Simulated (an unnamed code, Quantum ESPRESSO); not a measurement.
**CsI (Pm-3m): faulty phonon inputs**

Wanted: the program's answer to mistakes in the inputs for CsI (Pm-3m).

Program: Quantum ESPRESSO 7.5. Level of theory: DFT PBEsol, scalar-relativistic, plane waves, PseudoDojo norm-conserving pseudopotentials. Results are calculated unless marked as measured.

## (1) The starting structure

It takes space group Pm-3m (No. 221, cubic). Conventional cell: a = 4.508 Å, b = 4.508 Å, c = 4.508 Å, α = 90.00°, β = 90.00°, γ = 90.00°. Nearest to Cs lie 8 I at 3.90 Å. Nearest to I lie 8 Cs at 3.90 Å. Farther neighbours and most contacts between anions are not listed.

Structure file:

```cif
data_structure
_symmetry_space_group_name_H-M 'P 1'
_symmetry_Int_Tables_number 1
_cell_length_a 4.5079
_cell_length_b 4.5079
_cell_length_c 4.5079
_cell_angle_alpha 90.000
_cell_angle_beta 90.000
_cell_angle_gamma 90.000
_cell_volume 91.61
loop_
_atom_site_label
_atom_site_type_symbol
_atom_site_fract_x
_atom_site_fract_y
_atom_site_fract_z
_atom_site_occupancy
Cs1 Cs 0.00000 0.00000 0.00000 1
I2 I 0.50000 0.50000 0.50000 1
```

## (2) Ground state

Perturbation theory inherits every error of the wavefunctions, so the threshold is set near the limit of the arithmetic. With a gap, occupations are fixed, which also allows the response to an electric field.

scf.in reads:

```
 &control
    calculation='scf',
    prefix='x',
    outdir='./tmp',
    pseudo_dir='./pseudo',
    tprnfor=.true.,
    tstress=.true.,
 /
 &system
    ibrav=1,
    celldm(1)=8.51871082,
    nat=2,
    ntyp=2,
    ecutwfc=70.0,
    occupations='fixed',
    nbnd=10,
 /
 &electrons
    conv_thr=1.0d-12,
    mixing_beta=0.7,
    electron_maxstep=100,
 /
ATOMIC_SPECIES
 Cs    132.9055  Cs.upf
 I     126.9045  I.upf
ATOMIC_POSITIONS crystal
 Cs     0.000000000   0.000000000   0.000000000
 I      0.500000000   0.500000000   0.500000000
K_POINTS automatic
 4 4 4 0 0 0
```

Started as:

```console
$ OMP_NUM_THREADS=1 mpirun -n 2 pw.x -nk 2 -in scf.in > scf.out
```

Log:

```text
[banners, grids, parts of the stress and lines that vanish by symmetry left out]
Program PWSCF v.7.5
     bravais-lattice index     =            1
     lattice parameter (alat)  =       8.5187  a.u.
[...]
kinetic-energy cutoff     =      70.0000  Ry
     charge density cutoff     =     280.0000  Ry
     scf convergence threshold =      1.0E-12
[...]
Exchange-correlation= PBESOL
                           (   1   4  10   8   0   0   0)
[...]
48 Sym. Ops., with inversion, found
[...]
number of k points=    10
[...]
End of self-consistent calculation
[...]
highest occupied, lowest unoccupied level (ev):     3.3615    7.1984
!    total energy              =     -72.87156034 Ry
[...]
convergence has been achieved in  11 iterations
[...]
atom    1 type  1   force =     0.00000000    0.00000000    0.00000000
     atom    2 type  2   force =     0.00000000    0.00000000    0.00000000
     Total force =     0.000000     Total SCF correction =     0.000000
[...]
total   stress  (Ry/bohr**3)                   (kbar)     P=       -0.01
[...]
XML data file, charge density, pseudopotentials, collected wavefunctions

   JOB DONE.
```

Elapsed: 5.3 s, on 2 MPI ranks of AMD EPYC 9R14 (Zen 4), shared host.

Numbers from this step:

```
volume per atom   : 45.80 Å³
pressure          : -0.001 GPa
gap on the k-mesh : 3.837 eV
```

The cell stands at -0.001 GPa, close enough for phonons.

## (3) Zone-centre response

At q = 0 one unit cell holds all displacements; symmetry groups them into irreducible representations that are solved one by one. The response to a field gives ε∞ and the Born charges, which polar modes need.

ph.in reads:

```
phonons
 &inputph
    prefix='x',
    outdir='./tmp',
    fildyn='g.dyn',
    tr2_ph=1.0d-18,
    epsil=.true.,
 /
0.000000000000 0.000000000000 0.000000000000
```

Started as:

```console
$ OMP_NUM_THREADS=1 mpirun -n 2 ph.x -nk 2 -in ph.in > ph.out
```

Log:

```text
[banners, grids, parts of the stress and lines that vanish by symmetry left out]
[banner, memory and clock lines left out]
Program PHONON v.7.5

     ./tmp/x.save/

     IMPORTANT: XC functional enforced from input :
     Exchange-correlation= PBESOL
                           (   1   4  10   8   0   0   0)
     Any further DFT definition will be discarded
     Please, verify this is what you really want

     G-vector sticks info

     Reading collected, re-writing distributed wavefunctions in ./tmp/

     Number and degeneracy of irreps per q-point
       N         xq(1)         xq(2)         xq(3)   N irreps
       1   0.000000000   0.000000000   0.000000000       2
        3   3

     Calculation of q =    0.0000000   0.0000000   0.0000000

     phonons

     bravais-lattice index     =            1
     lattice parameter (alat)  =       8.5187  a.u.
     unit-cell volume          =     618.1895 (a.u.)^3
     number of atoms/cell      =            2
     number of atomic types    =            2
     kinetic-energy cut-off    =      70.0000  Ry
     charge density cut-off    =     280.0000  Ry
     convergence threshold     =      1.0E-18
     beta                      =       0.7000
     number of iterations used =            4
     Exchange-correlation= PBESOL
                           (   1   4  10   8   0   0   0)

     celldm(1)=    8.51871  celldm(2)=    0.00000  celldm(3)=    0.00000
     celldm(4)=    0.00000  celldm(5)=    0.00000  celldm(6)=    0.00000

     crystal axes: (cart. coord. in units of alat)
               a(1) = (  1.0000  0.0000  0.0000 )
               a(2) = (  0.0000  1.0000  0.0000 )
               a(3) = (  0.0000  0.0000  1.0000 )

     reciprocal axes: (cart. coord. in units 2 pi/alat)
               b(1) = (  1.0000  0.0000  0.0000 )
               b(2) = (  0.0000  1.0000  0.0000 )
               b(3) = (  0.0000  0.0000  1.0000 )

     Atoms inside the unit cell:

     Cartesian axes

     site n.  atom      mass           positions (alat units)
        1  Cs    132.9055   tau(    1) = (    0.00000    0.00000    0.00000  )
        2  I     126.9045   tau(    2) = (    0.50000    0.50000    0.50000  )

     Computing dynamical matrix for
                    q = (   0.0000000   0.0000000   0.0000000 )

     49 Sym.Ops. (with q -> -q+G )

     G cutoff =  514.6904  (  48885 G-vectors)     FFT grid: ( 45, 45, 45)
     number of k points=    10
                       cart. coord. in units 2pi/alat
        k(    1) = (   0.0000000   0.0000000   0.0000000), wk =   0.0312500
        k(    2) = (   0.0000000   0.0000000   0.2500000), wk =   0.1875000
        k(    3) = (   0.0000000   0.0000000  -0.5000000), wk =   0.0937500
        [... further k-points left out ...]

     PseudoPot. # 1 for Cs read from file:
     ./pseudo/Cs.upf
     Pseudo is Norm-conserving + core correction, Zval =  9.0
     Using radial grid of 2384 points,  8 beta functions with:
                l(1) =   0
                l(2) =   0
                l(3) =   1
                l(4) =   1
                l(5) =   2
                l(6) =   2
                l(7) =   3
                l(8) =   3

     PseudoPot. # 2 for I  read from file:
     ./pseudo/I.upf
     Pseudo is Norm-conserving + core correction, Zval =  7.0
     Using radial grid of 1182 points,  6 beta functions with:
                l(1) =   0
                l(2) =   0
                l(3) =   1
                l(4) =   1
                l(5) =   2
                l(6) =   2

     Mode symmetry, O_h (m-3m)  point group:

     Electric field:
     Dielectric constant
     Born effective charges as d Force / d E

     Atomic displacements:
     There are    2 irreducible representations

     Representation     1      3 modes -  To be done

     Representation     2      3 modes -  To be done

     Alpha used in Ewald sum =   2.8000

     Electric Fields Calculation

      iter #   1   av.it.:   5.9
      thresh= 1.000E-02 alpha_mix =  0.700 |ddv_scf|^2 =  2.073E-07

      iter #   2   av.it.:  11.8
      thresh= 4.553E-05 alpha_mix =  0.700 |ddv_scf|^2 =  2.528E-08

      iter #   3   av.it.:  11.3
      thresh= 1.590E-05 alpha_mix =  0.700 |ddv_scf|^2 =  1.077E-09

      iter #   4   av.it.:  11.5
      thresh= 3.282E-06 alpha_mix =  0.700 |ddv_scf|^2 =  1.506E-10

      iter #   5   av.it.:  11.6
      thresh= 1.227E-06 alpha_mix =  0.700 |ddv_scf|^2 =  6.413E-13

      iter #   6   av.it.:  11.6
      thresh= 8.008E-08 alpha_mix =  0.700 |ddv_scf|^2 =  3.986E-15

      iter #   7   av.it.:  11.5
      thresh= 6.313E-09 alpha_mix =  0.700 |ddv_scf|^2 =  2.297E-16

      iter #   8   av.it.:  11.7
      thresh= 1.516E-09 alpha_mix =  0.700 |ddv_scf|^2 =  2.433E-18

      iter #   9   av.it.:  12.1
      thresh= 1.560E-10 alpha_mix =  0.700 |ddv_scf|^2 =  4.453E-20

     End of electric fields calculation

          Dielectric constant in cartesian axis

          (       3.589717197       0.000000000       0.000000000 )
          (       0.000000000       3.589717197       0.000000000 )
          (       0.000000000       0.000000000       3.589717197 )

          Effective charges (d Force / dE) in cartesian axis without acoustic sum rule applied (asr)

           atom    1  Cs    Mean Z*:        1.32411
      Ex  (        1.32411        0.00000        0.00000 )
      Ey  (        0.00000        1.32411        0.00000 )
      Ez  (        0.00000        0.00000        1.32411 )
           atom    2  I     Mean Z*:       -1.38365
      Ex  (       -1.38365        0.00000        0.00000 )
      Ey  (        0.00000       -1.38365        0.00000 )
      Ez  (        0.00000        0.00000       -1.38365 )

          Effective charges Sum: Mean:       -0.05954
             -0.05954        0.00000        0.00000
              0.00000       -0.05954        0.00000
              0.00000        0.00000       -0.05954

          Effective charges (d Force / dE) in cartesian axis with asr applied:
           atom    1  Cs    Mean Z*:        1.35388
      E*x (        1.35388        0.00000        0.00000 )
      E*y (        0.00000        1.35388        0.00000 )
      E*z (        0.00000        0.00000        1.35388 )
           atom    2  I     Mean Z*:       -1.35388
      E*x (       -1.35388        0.00000        0.00000 )
      E*y (        0.00000       -1.35388        0.00000 )
      E*z (        0.00000        0.00000       -1.35388 )

     Representation #   1 modes #   1   2   3

     Self-consistent Calculation

      iter #   1   av.it.:   4.6
      thresh= 1.000E-02 alpha_mix =  0.700 |ddv_scf|^2 =  8.314E-08

      iter #   2   av.it.:  11.4
      thresh= 2.883E-05 alpha_mix =  0.700 |ddv_scf|^2 =  1.665E-08

      iter #   3   av.it.:  11.4
      thresh= 1.290E-05 alpha_mix =  0.700 |ddv_scf|^2 =  1.003E-10

      iter #   4   av.it.:  12.0
      thresh= 1.002E-06 alpha_mix =  0.700 |ddv_scf|^2 =  3.950E-12

      iter #   5   av.it.:  12.1
      thresh= 1.987E-07 alpha_mix =  0.700 |ddv_scf|^2 =  1.230E-13

[...]
End of self-consistent calculation

     Convergence has been achieved

     Representation #   2 modes #   4   5   6

     Self-consistent Calculation

[...]
iter #   2   av.it.:  11.5
      thresh= 3.944E-05 alpha_mix =  0.700 |ddv_scf|^2 =  3.050E-08

      iter #   3   av.it.:  11.6
      thresh= 1.747E-05 alpha_mix =  0.700 |ddv_scf|^2 =  2.554E-10

      iter #   4   av.it.:  11.6
      thresh= 1.598E-06 alpha_mix =  0.700 |ddv_scf|^2 =  9.761E-12

      iter #   5   av.it.:  11.8
      thresh= 3.124E-07 alpha_mix =  0.700 |ddv_scf|^2 =  1.949E-13

      iter #   6   av.it.:  11.5
      thresh= 4.415E-08 alpha_mix =  0.700 |ddv_scf|^2 =  1.777E-15

      iter #   7   av.it.:  11.6
      thresh= 4.215E-09 alpha_mix =  0.700 |ddv_scf|^2 =  1.094E-16

      iter #   8   av.it.:  11.6
      thresh= 1.046E-09 alpha_mix =  0.700 |ddv_scf|^2 =  5.035E-19

     End of self-consistent calculation

     Convergence has been achieved

     Number of q in the star =    1
     List of q in the star:
          1   0.000000000   0.000000000   0.000000000

          Dielectric constant in cartesian axis

          (       3.589717197       0.000000000       0.000000000 )
          (       0.000000000       3.589717197       0.000000000 )
          (       0.000000000       0.000000000       3.589717197 )

          Effective charges (d Force / dE) in cartesian axis without acoustic sum rule applied (asr)

           atom    1  Cs    Mean Z*:        1.32411
      Ex  (        1.32411        0.00000        0.00000 )
      Ey  (        0.00000        1.32411        0.00000 )
      Ez  (        0.00000        0.00000        1.32411 )
           atom    2  I     Mean Z*:       -1.38365
      Ex  (       -1.38365        0.00000        0.00000 )
      Ey  (        0.00000       -1.38365        0.00000 )
      Ez  (        0.00000        0.00000       -1.38365 )

          Effective charges Sum: Mean:       -0.05954
             -0.05954        0.00000        0.00000
              0.00000       -0.05954        0.00000
              0.00000        0.00000       -0.05954

          Effective charges (d Force / dE) in cartesian axis with asr applied:
           atom    1  Cs    Mean Z*:        1.35388
      E*x (        1.35388        0.00000        0.00000 )
      E*y (        0.00000        1.35388        0.00000 )
      E*z (        0.00000        0.00000        1.35388 )
           atom    2  I     Mean Z*:       -1.35388
      E*x (       -1.35388        0.00000        0.00000 )
      E*y (        0.00000       -1.35388        0.00000 )
      E*z (        0.00000        0.00000       -1.35388 )

     Diagonalizing the dynamical matrix

     q = (    0.000000000   0.000000000   0.000000000 )

 **************************************************************************
     freq (    1) =      -0.052282 [THz] =      -1.743954 [cm-1]
     freq (    2) =      -0.052282 [THz] =      -1.743954 [cm-1]
     freq (    3) =      -0.052282 [THz] =      -1.743954 [cm-1]
     freq (    4) =       1.733071 [THz] =      57.809039 [cm-1]
     freq (    5) =       1.733071 [THz] =      57.809039 [cm-1]
     freq (    6) =       1.733071 [THz] =      57.809039 [cm-1]
 **************************************************************************

     Mode symmetry, O_h (m-3m)  point group:

     freq (   1-   3) =         -1.7  [cm-1]   --> T_1u G_15  G_4- I
     freq (   4-   6) =         57.8  [cm-1]   --> T_1u G_15  G_4- I
```

The job ended after 52 s (2 MPI ranks).

This step gave:

* miss of the charge sum rule: 0.05954 e
* largest acoustic frequency at the zone centre before the sum rule: -1.74 cm⁻¹
* highest optical zone-centre mode (no LO-TO term): 57.81 cm⁻¹
* lowest optical zone-centre mode: 57.81 cm⁻¹
* mean high-frequency dielectric constant: 3.590
* largest Born charge in size (third of the trace): 1.384 e

Born charge (rows field, columns displacement), before the sum rule (e), principal values of the symmetric part by kind of site:

```tsv
atom	atoms with these values	low	middle	high	mean
Cs1	1	1.32	1.32	1.32	1.32
I2	1	-1.38	-1.38	-1.38	-1.38
```

In full for Cs1:

```
1.32 0.00 0.00
0.00 1.32 0.00
0.00 0.00 1.32
```

High-frequency dielectric tensor:

```
3.59 0.00 0.00
0.00 3.59 0.00
0.00 0.00 3.59
```

The acoustic modes at Γ come out as far as 1.7 cm⁻¹ from zero, where they should vanish, a small numerical error; the Born charges miss their sum rule by 0.060 e, too much: mesh or cutoff is short for the field response.

## (4) Self-consistent run for the response: Gamma-only wave functions

A fault is put into the input on purpose.

scf.in: that of step 2 with these lines changed.

```diff
@@ -18,5 +18,5 @@
  &electrons
-    conv_thr=1.0d-12,
+    conv_thr=1.0d-10,
     mixing_beta=0.7,
-    electron_maxstep=100,
+    electron_maxstep=60,
  /
@@ -28,3 +28,2 @@
  I      0.500000000   0.500000000   0.500000000
-K_POINTS automatic
- 4 4 4 0 0 0
+K_POINTS gamma
```

Started as:

```console
$ OMP_NUM_THREADS=1 mpirun -n 2 pw.x -nk 1 -in scf.in > scf.out
```

Log:

```text
[banners, grids, parts of the stress and lines that vanish by symmetry left out]
[banner, memory and clock lines left out]
Program PWSCF v.7.5

[...]
kinetic-energy cutoff     =      70.0000  Ry
     charge density cutoff     =     280.0000  Ry
     scf convergence threshold =      1.0E-10
[...]
Exchange-correlation= PBESOL
                           (   1   4  10   8   0   0   0)
[...]
48 Sym. Ops., with inversion, found
[...]
number of k points=     1
[...]
End of self-consistent calculation
[...]
highest occupied, lowest unoccupied level (ev):     4.0634    7.7215
!    total energy              =     -72.54315631 Ry
[...]
convergence has been achieved in   9 iterations
[...]
atom    1 type  1   force =     0.00000000    0.00000000    0.00000000
     atom    2 type  2   force =     0.00000000    0.00000000    0.00000000
     Total force =     0.000000     Total SCF correction =     0.000003
[...]
total   stress  (Ry/bohr**3)                   (kbar)     P=      153.83
[...]
XML data file, charge density, pseudopotentials, collected wavefunctions
```

Run time: 1.3 s. Hardware: 2 MPI ranks; 2.3 s of CPU time.

The run ended normally, but on settings that are not sound.

The fault: Gamma-only wave functions; the pressure is 15.38 GPa against -0.001 GPa in the sound run.

ph.x needs complex wavefunctions on a k mesh.

## (5) Linear response at Γ: Gamma-only wave functions

The response is run on the faulty ground state of the step before.

It starts from a fresh copy of the ground state of step 4.

ph.in: that of step 3 with these lines changed.

```diff
@@ -4,5 +4,6 @@
     outdir='./tmp',
-    fildyn='g.dyn',
+    fildyn='b.dyn',
     tr2_ph=1.0d-18,
     epsil=.true.,
+    niter_ph=50,
  /
```

Started as:

```console
$ OMP_NUM_THREADS=1 mpirun -n 2 ph.x -nk 1 -in ph.in > ph.out
```

Log:

```text
[banner, memory and clock lines left out]
Program PHONON v.7.5

     ./tmp/x.save/

     IMPORTANT: XC functional enforced from input :
     Exchange-correlation= PBESOL
                           (   1   4  10   8   0   0   0)
     Any further DFT definition will be discarded
     Please, verify this is what you really want

     Reading collected, re-writing distributed wavefunctions in ./tmp/

 %%%%%%%%%%%%%%%%%%%%%%%%%%%%%%%%%%%%%%%%%%%%%%%%%%%%%%%%%%%%%%%%%%%%%%%%%%%%%%
     Error in routine phq_readin (1):
     cannot start from pw.x data file using Gamma-point tricks
 %%%%%%%%%%%%%%%%%%%%%%%%%%%%%%%%%%%%%%%%%%%%%%%%%%%%%%%%%%%%%%%%%%%%%%%%%%%%%%

     stopping ...
```

Run time: 0.87 s. Hardware: 2 MPI ranks.

The program refused the input: “Error in routine phq_readin (1): cannot start from pw.x data file using Gamma-point tricks”.

The fault: Gamma-only wave functions.

ph.x needs complex wavefunctions on a k mesh.

## (6) Zone-centre response: too few response iterations

A fault is put into the input on purpose.

It starts from a fresh copy of the ground state of step 2.

ph.in: that of step 5 with these lines changed.

```diff
@@ -7,3 +7,3 @@
     epsil=.true.,
-    niter_ph=50,
+    niter_ph=3,
  /
```

Started as:

```console
$ OMP_NUM_THREADS=1 mpirun -n 2 ph.x -nk 2 -in ph.in > ph.out
```

Log:

```text
[banners, grids, parts of the stress and lines that vanish by symmetry left out]
[banner, memory and clock lines left out]
Program PHONON v.7.5

[...]
Exchange-correlation= PBESOL
                           (   1   4  10   8   0   0   0)
[...]
kinetic-energy cut-off    =      70.0000  Ry
     charge density cut-off    =     280.0000  Ry
     convergence threshold     =      1.0E-18
[...]
Exchange-correlation= PBESOL
                           (   1   4  10   8   0   0   0)
[...]
q = (   0.0000000   0.0000000   0.0000000 )
     49 Sym.Ops. (with q -> -q+G )
     G cutoff =  514.6904  (  48885 G-vectors)     FFT grid: ( 45, 45, 45)
     number of k points=    10
[...]
Mode symmetry, O_h (m-3m)  point group:
[...]
Dielectric constant
[...]
End of electric fields calculation
```

The job ended after 9.7 s (2 MPI ranks).

The run ended with an error.

The fault: too few response iterations.

The loop was cut before tr2_ph was met; niter_ph has to be raised, or the run recovered.

## (7) What came out

```yaml
gamma_only_wave_functions_pw_x: ran to the end; the pressure is 15.38 GPa against -0.001 GPa in the sound run
gamma_only_wave_functions_ph_x: refused: Error in routine phq_readin (1): cannot start from pw.x data file using Gamma-point tricks
too_few_response_iterations_ph_x: stopped with an error
```

In words: An error message ends the chain for Gamma-only wave functions. With too few response iterations the run ends without a converged result.

[Host names and launcher messages were left out of these logs when they were recorded.]

[Logs are printed without paths, hosts, clocks, repeated set-up lines and the standing remarks that a program may print on its own settings, such as how far it seeks lower states.]

[Hosts, paths, dates, database ids (printed as entryN), source tags and the programs' standing remarks are cut or masked in the printed files.]
